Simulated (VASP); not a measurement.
# Spin-orbit splitting of the conduction-band bottom at R in cubic CsPbCl₃ and its effect on the LDA gap

## What is wanted

A band calculation without spin-orbit coupling gives cubic CsPbCl₃ a threefold conduction-band bottom at the R point. Lead is heavy enough to change this picture greatly. Anyone who takes a gap, a band offset or a band-edge model from such a calculation needs to know which levels replace the triplet, where they lie, and how much of the gap is lost.

Here the lower of the new levels is taken from a calculation with spin-orbit coupling. The model then has to place the upper one.

## Model

The three states are mainly lead 6p and transform like $x,y,z$, so they act as an orbital momentum $l=1$. With spin there are six states. In the cubic double group, with Pb at the origin, they separate into a fourfold $\Gamma_8^-$ level ($j=3/2$) and a twofold $\Gamma_6^-$ level ($j=1/2$).

The first approximation is to keep spin-orbit coupling only within these six states:

$$H_{so}=\lambda\,\mathbf l\cdot\mathbf s,\qquad \mathbf l\cdot\mathbf s=\tfrac12\left[j(j+1)-l(l+1)-s(s+1)\right].$$

The bracket gives $\mathbf l\cdot\mathbf s=+\tfrac12$ for $j=3/2$ and $-1$ for $j=1/2$, hence

$$E_{3/2}=\varepsilon_t+\frac{\lambda}{2},\qquad E_{1/2}=\varepsilon_t-\lambda,\qquad \Delta=\frac{3\lambda}{2}.$$

The weighted centre stays in place, since $4(\lambda/2)-2\lambda=0$.

The second approximation concerns the valence top, which is orbitally non-degenerate and does not move in first order. The gap therefore shrinks by the full drop of the twofold level, $\delta E_g=-\lambda$.

## Working

| quantity | symbol | value | unit | origin |
| --- | --- | --- | --- | --- |
| threefold level at R without spin-orbit coupling, from the valence top of that calculation | $\varepsilon_t$ | 1.515 | eV | computed [1] |
| twofold level with spin-orbit coupling, same zero | $E_{1/2}$ | 0.4556 | eV | computed [2] |
| gap without spin-orbit coupling | $E_g^0$ | 1.515 | eV | computed [1] |
| k meshes without and with spin-orbit coupling | $\mathbf{k}$ | 4×4×4; 4×4×4 | – | settings of the runs |

[1] Computed: VASP 6.6.1, plane waves and PAW, Kohn-Sham DFT, LDA.

[2] Computed: VASP 6.6.1, plane waves and PAW, Kohn-Sham DFT, LDA, spin-orbit coupling.

Starting structures of one or more of the runs came from the Crystallography Open Database; the geometry was then relaxed in LDA. The two runs are put on a common zero through an isolated s-like valence level at R, here the valence top itself.

The coupling constant follows from the drop of the twofold level:

$$\lambda=\varepsilon_t-E_{1/2}=1.515-0.4556=1.059\ \text{eV}.$$

So large a coupling fits a state carried mainly by the 6p orbitals of a heavy atom. In the next two lines a final 5 in the fourth decimal is dropped. The fourfold level is predicted at

$$E_{3/2}=\varepsilon_t+\frac{\lambda}{2}=1.515+\frac{1.059}{2}=2.044\ \text{eV},$$

and the splitting is

$$\Delta=\frac{3\times1.059}{2}=1.588\ \text{eV}.$$

The gap with spin-orbit coupling becomes

$$E_g^{SO}=E_g^0-\lambda=1.515-1.059=0.456\ \text{eV},$$

a lowering by

$$\frac{-\delta E_g}{E_g^0}=100\times\frac{1.059}{1.515}\,\%=70\,\%.$$

| quantity | this estimate | held against | unit | estimate less reference |
| --- | --- | --- | --- | --- |
| fourfold level, against the calculation with spin-orbit coupling | 2.044 | 1.923 (a) | eV | +0.12 |
| splitting | 1.588 | 1.468 (a) | eV | +0.12 (+8.2 %) |
| gap | 0.4560 | 0.4557 (a) | eV | +3.0×10⁻⁴ (+0.1 %) |

(a) Full calculation, as in [2].

## What the comparison tests

The agreement of the gap is no success of the model. The twofold level that fixed $\lambda$ is itself the new conduction edge, so the input already held the answer.

The real test is the fourfold level, which the model puts 0.12 eV too high. The error in the splitting is the same miss seen again. In the full calculation the fourfold level rises from 1.515 to 1.923 eV, by about 0.41 eV, while the twofold level falls by 1.059 eV. The ratio of fall to rise is about 2.6, where first order demands 2, and the weighted centre has dropped by about 0.08 eV against the valence top.

The valence top serves as the common zero, so a rise of that level by 0.08 eV under spin-orbit coupling would make λ too large and could produce the whole miss. The full calculation does not show such a rise: against other orbitally non-degenerate levels at Γ and R, the valence top rises by only about 0.01 to 0.02 eV. Most of the drop therefore belongs to the conduction levels.

The likely cause is coupling to other levels of the same symmetry. At R the chlorine 3p states are even about Pb and cannot mix with the odd conduction triplet. The odd chlorine 3s states lie far below, so the push from higher levels should win.

Suppose one higher p-like triplet, a distance $W$ above, couples through $\lambda'\,\mathbf l\cdot\mathbf s$. Second order lowers the twofold level by $\lambda'^2/W$ and the fourfold level by a quarter of that, $x=\lambda'^2/4W$. Fitting $\lambda$ to the twofold level absorbs $4x$, and the fourfold level is then predicted $2x+x=3x$ too high. The sign is right, and the whole miss would require $x\approx0.04$ eV. That higher levels are mainly responsible is argued here; that a single triplet does most of it is conjecture.

## Answer for use

The triplet becomes a twofold conduction edge with a fourfold level above it. Within LDA the gap falls by 1.059 eV. For the upper level, the directly computed 1.923 eV should be used; the first-order rule alone is good to about 0.1 eV.

The LDA gap of 0.456 eV should not enter a device model. It lies in the infrared, whereas CsPbCl₃ has its absorption edge in the violet. The useful quantity is the shift: about 1.1 eV to be subtracted from a better gap computed without spin-orbit coupling. A doubt of about 0.1 eV on that transfer is a judgement, not a result. The 70 % must not be transferred, because it is large partly through the small LDA gap.

## What would do better

- **For the gap:** a quasiparticle calculation with spin-orbit coupling included.
- **For the cause of the miss:** a series of runs with the spin-orbit term scaled up from zero. The ratio of fall to rise should start at 2 and grow with the coupling if second order is responsible.
- **By experiment:** optical spectra of the cubic phase, where transitions at R from the valence top to both levels are dipole-allowed. Their separation gives $\Delta$ after correction for excitonic effects.

## Range of validity

The formula needs cubic symmetry and a $\lambda$ small against the distance to other levels of the same symmetry. For lead the second condition is only fairly met; lighter metals on the same site meet it better.

- **Temperature:** the cubic phase exists somewhat above room temperature. On cooling, the octahedra tilt, the triplet is split by the crystal field as well, and the fourfold level divides into two doublets. Once that field is comparable with $\lambda$, both terms must be diagonalised together in the six states. Even in the cubic phase, strong local tilts disturb the ideal levels.
- **Size:** in small nanocrystals the levels mix when confinement energies approach $\Delta$, and a multiband model takes over.
- **Doping:** moderate doping leaves $\lambda$ nearly unchanged. Heavy doping shifts the optical edge through band filling and screening, which this model does not contain.

Wall times in the study that this comes from, which may hold more runs than are used here (VASP, CsPbCl3, 5 atoms, k-mesh 4×4×4, cutoff 400 eV), all on 2 MPI ranks of Intel Xeon Platinum 8488C (Sapphire Rapids), shared host:

| run | level | runs | wall time |
| --- | --- | --- | --- |
| cell relaxation | LDA | 2 | 16 to 49 s each |
| SCF and bands | LDA | 1 | 2 min |
| SCF and bands | LDA, spin-orbit | 1 | 9.8 min |
